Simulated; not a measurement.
# The valence band of RaF2 as photoemission sees it, part 2 of 4

Wanted: projected DOS of RaF2, weighted into photoemission and X-ray emission spectra, at several levels of theory.

unnamed code; DFT, r2SCAN, plane-wave PAW, default files, scalar-relativistic (the session's first sound run).

So far: Starting point; Self-consistent run, DOS and bands.

The database entry behind the starting cell is an old determination (1936), so it need not match the best structure at ambient conditions.

### Step 2. Self-consistent run, DOS and bands (continued)

How the area divides among the shells (%):

```csv
shell,21.2 eV,150 eV,1486.7 eV,2150 eV,9251.7 eV
Ra 6s,0.0,0.9,13.6,16.4,27.3
Ra 6p,55.3,2.0,33.8,42.8,60.6
F 2s,0.0,29.5,45.7,37.1,11.3
F 2p,44.5,67.5,6.5,3.4,0.2
```

Cross sections used, in Mb an electron:

```csv
shell,21.2 eV,150 eV,1486.7 eV,2150 eV,9251.7 eV
Ra 6s,-,0.018,9.3e-4,5.1e-4,4.1e-5
Ra 6p,2.8,0.023,8.9e-4,5.0e-4,3.3e-5
F 2s,-,0.17,0.0014,5.4e-4,8.0e-6
F 2p,2.0,0.16,1.3e-4,3.4e-5,1.2e-7
```

At this level the gap is 6.65 eV on the path.

### Step 3. With spin–orbit coupling

This step: DFT, r2SCAN, plane-wave PAW, default files, with spin-orbit coupling (unnamed code).

Spin–orbit coupling splits and shifts levels of heavy atoms, so the bands are solved again with spinors.

Input file input.yaml:

```yaml
crystal:
  lattice:
    - [0.0, 3.184, 3.184]
    - [3.184, 0.0, 3.184]
    - [3.184, 3.184, 0.0]
  atoms:
    - { symbol: Ra, position: [0.0, 0.0, 0.0] }
    - { symbol: F, position: [0.75, 0.75, 0.75] }
    - { symbol: F, position: [0.25, 0.25, 0.25] }
kpoints:
  mp_grid: { grid: [8, 8, 8] }
  band_path:
    path:
      - [[0.0, 0.0, 0.0], [0.5, 0.0, 0.5], [0.625, 0.25, 0.625]]
      - [[0.375, 0.375, 0.75], [0.0, 0.0, 0.0], [0.5, 0.5, 0.5], [0.5, 0.25, 0.75], [0.5, 0.0, 0.5]]
    npoints: 15
scf:
  occupations: { method: fermi_dirac, width: 0.02 }
  n_extra_bands: 20
hamiltonian:
  xc: r2scan
  pseudopotentials: { kind: paw_fr }
output:
  forces: true
  stress: true
  dos:
    projected: true
    de: 0.05
    e_range: [-30, 12]
    nscf_kmesh: { grid: [12, 12, 12] }
    method: { smearing: { sigma: 0.08, scheme: gaussian } }
  fatbands: true
magnetization:
  noncollinear: true
  spin_orbit: true
```

Launch:

```bash
$ dft run input.yaml --threads 2 --pin off --max-ram 4096MiB --backend cpu --events-out ev --progress --plain --runs-dir out
```

Numbers of over 12 decimals in the logs are rounded to 6 here.

The log of the run:

```text
[...]
non-collinear run that drives no moment, with spin-orbit: no starting moment large enough to seed its density (crystal.atoms[].spin), no starting occupations that ask for one, no magnetisation constraint and no magnetic field, so the semilocal B_xc is pinned to zero
Crystal: 3 atoms, lattice volume = 64.558 Å³
Basis set: ecut = 540 eV, 1837 PW (Γ), exchange–correlation on 160×160×160 points (64 copies of the dense FFT grid, shifted against one another)
Bands: 54, of which v1, the nominal top of the filled ones, is band 34 counted from 1 (33 counted from 0)
Symmetry: 48 space group operations + 48 with time reversal
[...]
k-points: 29 of 512
Projection manifold: j_resolved (fully-relativistic pseudo-atomic orbitals)
[...]
SCF iter   1: F=—  HF=-16910.739900 eV  |F-HF|=—  |Δ(HF+E_count)|=         —  Δρ=1.85e-1  dr2=2.06e1  dr2_τ=7.17e-2  dr2_m=0.00e0 (ungated)  ethr=3.10e-3  |M|=0.00e0 ∫|m|=0.00e0 μB  |m|>n=0.0e0 m-floor=0.0e0 τ_xc=0.0e0  β_m=0.30  ⟨swp⟩=10.1  Hψ=5226  notcnv=0  defer=96
[...]
SCF iter   8: F=-16904.737282 eV  HF=-16904.737282 eV  |F-HF|=2.36e-10  |Δ(HF+E_count)|=   2.90e-8  Δρ=1.75e-6  dr2=1.26e-9  dr2_τ=1.04e-11  dr2_m=0.00e0 (ungated)  ethr=2.94e-10  |M|=0.00e0 ∫|m|=0.00e0 μB  |m|>n=0.0e0 m-floor=0.0e0 τ_xc=0.0e0  ⟨swp⟩=15.6  Hψ=5554  notcnv=0
SCF 1 converged in 8 iterations: F = -16904.737282 eV  dr2 = 1.26e-9
[...]
NSCF: frozen V_eff on 92 k-points
[...]
SCF converged after 8 iterations
Magnetization: |M| = 0.0000 μB,  M = (+0.0000, +0.0000, +0.0000) μB
Absolute magnetization: 0.0000 μB (∫|m|)
  site 0: m = (+0.0000, +0.0000, +0.0000) μB, |m| = 0.0000 μB  (R = 1.14 Å)
  site 1: m = (+0.0000, +0.0000, +0.0000) μB, |m| = 0.0000 μB  (R = 1.14 Å)
  site 2: m = (+0.0000, +0.0000, +0.0000) μB, |m| = 0.0000 μB  (R = 1.14 Å)
Free energy (F): -16904.737282 eV
[...]
Internal energy: -16904.737282 eV  (E = F + TS)
E sigma→0 (E₀):  -16904.737282 eV
Fermi energy:    7.718302 eV
[...]
--- Stress (GPa, compression-positive) ---
        0.484979      -0.000000       0.000000
       -0.000000       0.484979      -0.000000
        0.000000      -0.000000       0.484979
  P = ⅓ Tr σ = 0.4850 GPa (4.850 kbar)
--- Band table (eV; the first three rows and the last of 29) ---
  k-point 0: bands = [... 30 lower, 4.1950, 4.1950, 4.1950, 4.1950, 10.9093, 10.9093, 14.8309, 14.8309, ... 16 higher]
  k-point 1: bands = [... 30 lower, 4.1227, 4.1227, 4.2050, 4.2050, 11.2905, 11.2905, 14.7507, 14.7507, ... 16 higher]
  k-point 2: bands = [... 30 lower, 4.0520, 4.0520, 4.2490, 4.2490, 12.1891, 12.1891, 14.6177, 14.6177, ... 16 higher]
  k-point 28: bands = [... 30 lower, 4.1555, 4.1555, 4.2301, 4.2301, 12.1838, 12.1838, 15.1414, 15.1414, ... 16 higher]
```

Elapsed: 4.8 min, on 2 threads of Arm Neoverse N1, shared host; peak memory 1.2 GiB; 9.6 min of CPU time.

This step gave:

```
free energy                  : -16904.7373 eV
Fermi energy                 : 7.718 eV
pressure                     : 0.4850 GPa
gap on the k-mesh            : 6.429 eV
gap on the path              : 6.429 eV
least direct gap on the path : 6.714 eV
```

Electronic bands along the path, in eV, zero at the valence-band maximum; v1 is the highest filled band, c1 the lowest empty one:

| point | v4 | v3 | v2 | v1 |
| --- | --- | --- | --- | --- |
| Γ | -0.28 | -0.28 | -0.28 | -0.28 |
| 0.47 of the way | -0.40 | -0.40 | -0.13 | -0.13 |
| X | -0.56 | -0.56 | 0.00 | 0.00 |
| 0.47 of the way | -0.49 | -0.49 | -0.04 | -0.04 |
| U | -0.33 | -0.33 | -0.15 | -0.15 |
| jump to K | -0.33 | -0.33 | -0.15 | -0.15 |
| 0.47 of the way | -0.46 | -0.46 | -0.13 | -0.13 |
| Γ | -0.28 | -0.28 | -0.28 | -0.28 |
| 0.47 of the way | -0.43 | -0.43 | -0.24 | -0.24 |
| L | -0.26 | -0.26 | -0.11 | -0.11 |
| 0.47 of the way | -0.28 | -0.28 | -0.12 | -0.12 |
| W | -0.32 | -0.32 | -0.25 | -0.25 |
| 0.47 of the way | -0.45 | -0.45 | -0.10 | -0.10 |
| X | -0.56 | -0.56 | 0.00 | 0.00 |

Of the projections kept (Ra s, Ra p, F p, not projected), the largest for each band there; the rest of the weight can lie on other orbitals:

```csv
point,v4,v3,v2,v1
Γ,F p 0.92,F p 0.92,F p 0.92,F p 0.92
X,F p 0.99,F p 0.99,F p 0.81,F p 0.81
U,F p 0.90,F p 0.90,F p 0.82,F p 0.82
K,F p 0.90,F p 0.90,F p 0.82,F p 0.82
Γ,F p 0.92,F p 0.92,F p 0.92,F p 0.92
L,F p 0.87,F p 0.87,F p 0.86,F p 0.86
```

The DOS has structure finer than the step of the table below, so its rows give means over 2 eV, whole bins alone (the curve runs from -26.7 to 14.6 eV). Peaks (eV: height): total -25.1: 10.4, -20.5: 19.2, -0.7: 9.60, -0.1: 10.1; F 2p -0.7: 9.31, -0.3: 7.34, -0.1: 8.73; Ra 6p -10.7: 8.77, -5.4: 7.93; Ra 7p -0.1: 1.26; Ra 7s -20.5: 0.591, 8.0: 0.759, 10.0: 0.616, 10.4: 0.606.

DOS against E, zero at the valence-band maximum; means over each step; values in states/eV/cell:

| E (eV) | total | F 2p | Ra 6p | Ra 7p | Ra 7s | F 2s | Ra 6s |
| --- | --- | --- | --- | --- | --- | --- | --- |
| -24 | 0.0525 | 4.3e-4 | 0 | 0 | 5.4e-4 | 2.7e-4 | 0.0513 |
| -22 | 0 | 0 | 0 | 0 | 0 | 0 | 0 |
| -20 | 2.00 | 4.5e-4 | 0.0174 | 0 | 0.0599 | 1.92 | 0 |
| -18 | 0 | 0 | 0 | 0 | 0 | 0 | 0 |
| -16 | 0 | 0 | 0 | 0 | 0 | 0 | 0 |
| -14 | 0 | 0 | 0 | 0 | 0 | 0 | 0 |
| -12 | 0.00656 | 1.7e-4 | 0.00633 | 0 | 9.0e-6 | 5.0e-5 | 0 |
| -10 | 0.993 | 0.0232 | 0.961 | 0 | 0.00189 | 0.00682 | 0 |
| -8 | 0 | 0 | 0 | 0 | 0 | 0 | 0 |
| -6 | 2.00 | 0.251 | 1.73 | 0 | 0.00575 | 0.0143 | 0 |
| -4 | 4.1e-4 | 3.0e-5 | 3.8e-4 | 0 | 0 | 0 | 0 |
| -2 | 2.19 | 2.07 | 0 | 0.0228 | 0.0511 | 0.00191 | 0 |
| 0 | 3.81 | 3.50 | 0 | 0.247 | 0.0118 | 0.00196 | 0 |
| 2 | 0 | 0 | 0 | 0 | 0 | 0 | 0 |
| 4 | 0 | 0 | 0 | 0 | 0 | 0 | 0 |
| 6 | 0.0209 | 4.2e-4 | 0 | 2.5e-4 | 0.0172 | 0.00239 | 0 |
| 8 | 0.972 | 0.0352 | 0 | 0.00894 | 0.296 | 0.0206 | 0 |
| 10 | 2.01 | 0.0223 | 0 | 0.00492 | 0.261 | 0.0135 | 0 |
| 12 | 1.78 | 0.0240 | 0 | 9.5e-4 | 0.0648 | 0.00240 | 0 |

The two runs compared:

| quantity | this run | base run | difference |
| --- | --- | --- | --- |
| gap on the path (eV) | 6.4294 | 6.6499 | -0.220 |
| least direct gap on the path (eV) | 6.7142 | 6.8246 | -0.110 |
| gap on the k-mesh (eV) | 6.4294 | 6.6499 | -0.220 |

One result that differs is the gap on the path, 6.43 eV against 6.65 eV.

### Step 4. A hybrid functional

This step: DFT, HSE06, plane-wave PAW, default files, scalar-relativistic (unnamed code).

Exact exchange corrects much of the semilocal gap error, at a far higher cost.

Input file input.yaml:

```yaml
crystal:
  lattice:
    - [0.0, 3.184, 3.184]
    - [3.184, 0.0, 3.184]
    - [3.184, 3.184, 0.0]
  atoms:
    - { symbol: Ra, position: [0.0, 0.0, 0.0] }
    - { symbol: F, position: [0.75, 0.75, 0.75] }
    - { symbol: F, position: [0.25, 0.25, 0.25] }
kpoints:
  mp_grid: { grid: [6, 6, 6] }
scf:
  occupations: { method: fermi_dirac, width: 0.02 }
  n_extra_bands: 10
hamiltonian:
  xc: hse06
  pseudopotentials: { kind: paw }
output:
  forces: true
  dos:
    projected: true
    de: 0.05
    e_range: [-30, 12]
    method: { smearing: { sigma: 0.15, scheme: gaussian } }
```

The log of the run:

```text
scf.n_extra_bands = 10 over 17 filled bands (N_el = 34.0): the run solves 27 bands
Engine: dft, aarch64-unknown-linux-gnu
Pseudopotentials: kind: paw
Pseudopotential: Ra, paw, valence charge 20, recommended cutoff 540 eV (normal), Ra.paw
Pseudopotential: F, paw, valence charge 7, recommended cutoff 420 eV (normal), F.paw
Functional definition: HSE06
  parameter a = 0.25
  parameter omega = 0.11/bohr
  exchange = pbe_x - a*pbe_x_sr(omega) + a*exact_x_sr(omega)
  correlation = pbe_c
Crystal: 3 atoms, lattice volume = 64.558 Å³
Basis set: ecut = 540 eV, 1837 PW (Γ), exchange–correlation on 80×80×80 points (8 copies of the dense FFT grid, shifted against one another)
Bands: 27, of which v1, the nominal top of the filled ones, is band 17 counted from 1 (16 counted from 0)
Symmetry: 48 space group operations
Space group: Fm-3m (ITA 225), of the structure as read, at distance tolerance 4.0e-5 Å
k-points: 16 of 216
Non-local potential: Ra, projectors of the file, l = 0: 3, l = 1: 3, l = 2: 3, l = 3: 3
Non-local potential: F, projectors of the file, l = 0: 2, l = 1: 2, l = 2: 1
PAW form: soft (Blöchl's): semilocal exchange-correlation on the pseudo side does not see the compensation charge
PAW frozen core: Ra, regenerated for the run's functional, and the local potential with it (the file was generated under x = pbe(κ = 0.804, μ = 0.219515), c = pbe(β = 0.066725))
PAW frozen core: F, regenerated for the run's functional, and the local potential with it (the file was generated under x = pbe(κ = 0.804, μ = 0.219515), c = pbe(β = 0.066725))
PAW one-centre angular grid: Ra, 590 points (default); XC on 64 Gauss nodes
PAW one-centre angular grid: F, 110 points (default); XC on 64 Gauss nodes
Initial density: superposition of atomic densities (chi_scale 0.1, normalization cell, long waves kept (reshape's long-wave potential 0.00 eV rms))
Initial wavefunctions: pseudopotential atomic-orbital guess
Functional: x = pbe(κ = 0.804, μ = 0.219515), c = pbe(β = 0.066725), warm-up for x = pbe(κ = 0.804, μ = 0.219515) + 0.25 (exact − pbe) at short range (hse, ω = 0.207870 Å⁻¹), c = pbe(β = 0.066725); HSE06 as pw.x's `hse` composes it (authors' and Libxc's form: `xc: wpbeh`)
SCF iter   1: F=—  HF=-16988.355436 eV  |F-HF|=—  |Δ(HF+E_count)|=         —  Δρ=2.18e-1  dr2=2.91e1  ethr=1.00e-1  ⟨swp⟩=7.4  Hψ=1730  notcnv=0
preconditioner: auto → none  [insulator: Δε(μ)=2.564 eV  Ē_g=13.938 eV  σ=0.020 eV  W_gap=1.00  n_scr=14 (ndim 8)  ℏωp=21.7 eV  f_vac=0.027  D(μ)=0.00/eV (n_scr^D=0)]
SCF iter   2: F=—  HF=-16984.895721 eV  |F-HF|=—  |Δ(HF+E_count)|=    3.46e0  Δρ=1.81e-1  dr2=1.35e1  ethr=8.56e-2  ⟨swp⟩=5.2  Hψ=1469  notcnv=0
iter 3 solved again at ethr=1.36e-3 eV; its pass at ethr=3.97e-2 eV (dr2=4.63e-1 eV) is discarded
SCF iter   3: F=—  HF=-16980.752761 eV  |F-HF|=—  |Δ(HF+E_count)|=    4.14e0  Δρ=2.79e-2  dr2=4.62e-1  ethr=1.36e-3  ⟨swp⟩=5.0  Hψ=2065  notcnv=0  defer=5
SCF iter   4: F=—  HF=-16980.730339 eV  |F-HF|=—  |Δ(HF+E_count)|=   2.24e-2  Δρ=1.45e-2  dr2=9.28e-2  ethr=1.36e-3  ⟨swp⟩=3.8  Hψ=1122  notcnv=0
SCF iter   5: F=-16980.713620 eV  HF=-16980.712895 eV  |F-HF|=7.24e-4  |Δ(HF+E_count)|=   1.74e-2  Δρ=1.16e-3  dr2=6.72e-4  ethr=2.73e-4  ⟨swp⟩=4.8  Hψ=1151  notcnv=0  defer=1
SCF 1 stopped early in 5 iterations: F = -16980.713620 eV  dr2 = 6.72e-4
  greatest PAW one-centre occupation: 0.994 electrons in one spin orbital (limit 2), on the Ra atom at site 0 (counted from 0), in its partial waves of l = 2
Initial density: handed on by an earlier stage of this run
Initial wavefunctions: those handed on with the density
Functional: x = pbe(κ = 0.804, μ = 0.219515) + 0.25 (exact − pbe) at short range (hse, ω = 0.207870 Å⁻¹), c = pbe(β = 0.066725); HSE06 as pw.x's `hse` composes it (authors' and Libxc's form: `xc: wpbeh`)
Exchange kernel: α = 0.2500, screened, ω = 0.2079 Å⁻¹, Wigner–Seitz truncation, v(0) = 1046.8889 eV·Å³, q-mesh 6×6×6, nearest image of the exchange supercell L = 27.02 Å, pair-density grid 24×24×24, without the augmentation charges, whose exchange is taken in its separable form (sized by the pseudopotential files, 30×30×30 at the most), smooth part of the exact exchange by density-matrix convolution
Frozen-core exchange: fock
SCF iter   1: F=—  HF=-16982.693586 eV  |F-HF|=—  |Δ(HF+E_count)|=         —  Δρ=8.59e-3  dr2=5.83e-2  ethr=1.98e-5  ⟨swp⟩=6.2  Hψ=1803  notcnv=0
preconditioner: auto → none  [insulator: Δε(μ)=8.103 eV  Ē_g=20.022 eV  σ=0.020 eV  W_gap=1.00  n_scr=14 (ndim 8)  ℏωp=21.7 eV  f_vac=0.174  D(μ)=0.00/eV (n_scr^D=0)]
SCF iter   2: F=—  HF=-16982.681377 eV  |F-HF|=—  |Δ(HF+E_count)|=   1.22e-2  Δρ=4.41e-3  dr2=1.83e-2  ethr=1.98e-5  ⟨swp⟩=4.1  Hψ=1189  notcnv=0
SCF iter   3: F=—  HF=-16982.677015 eV  |F-HF|=—  |Δ(HF+E_count)|=   4.36e-3  Δρ=1.12e-3  dr2=1.50e-3  ethr=1.98e-5  ⟨swp⟩=4.2  Hψ=1243  notcnv=0
SCF iter   4: F=—  HF=-16982.683951 eV  |F-HF|=—  |Δ(HF+E_count)|=   6.94e-3  Δρ=3.88e-4  dr2=9.16e-5  ethr=2.42e-6  ⟨swp⟩=4.4  Hψ=1290  notcnv=0
SCF iter   5: F=—  HF=-16982.683926 eV  |F-HF|=—  |Δ(HF+E_count)|=   2.45e-5  Δρ=6.90e-5  dr2=1.94e-5  ethr=2.18e-7  ⟨swp⟩=3.0  Hψ=758  notcnv=0
SCF iter   6: F=—  HF=-16982.684047 eV  |F-HF|=—  |Δ(HF+E_count)|=   1.21e-4  Δρ=2.19e-4  dr2=2.51e-5  ethr=2.92e-9  ⟨swp⟩=5.1  Hψ=1583  notcnv=0
SCF iter   7: F=-16982.684039 eV  HF=-16982.684039 eV  |F-HF|=3.51e-8  |Δ(HF+E_count)|=   7.74e-6  Δρ=2.32e-5  dr2=8.27e-7  ethr=2.92e-9  ⟨swp⟩=4.8  Hψ=998  notcnv=0
SCF 2 stopped early in 7 iterations: F = -16982.684039 eV  dr2 = 8.27e-7
```

Elapsed: 29 min, on 2 threads; peak memory 1.7 GiB.

The run was cut off at its time limit.

(Continued in part 3 of 4.)

[Logs are printed without paths, hosts, clocks, repeated set-up lines and the standing remarks that a program may print on its own settings, such as how far it seeks lower states.]

[Hosts, paths, dates, database ids (printed as entryN), source tags and the programs' standing remarks are cut or masked in the printed files.]

[Maps of the electrostatic potential energy from the unnamed code leave out the sawtooth potential of an applied field or a dipole correction, so their vacuum need not be flat; work functions include it.]

[Peak lists hold at most the 14 tallest peaks of each spectrum; further lines can be left out.]
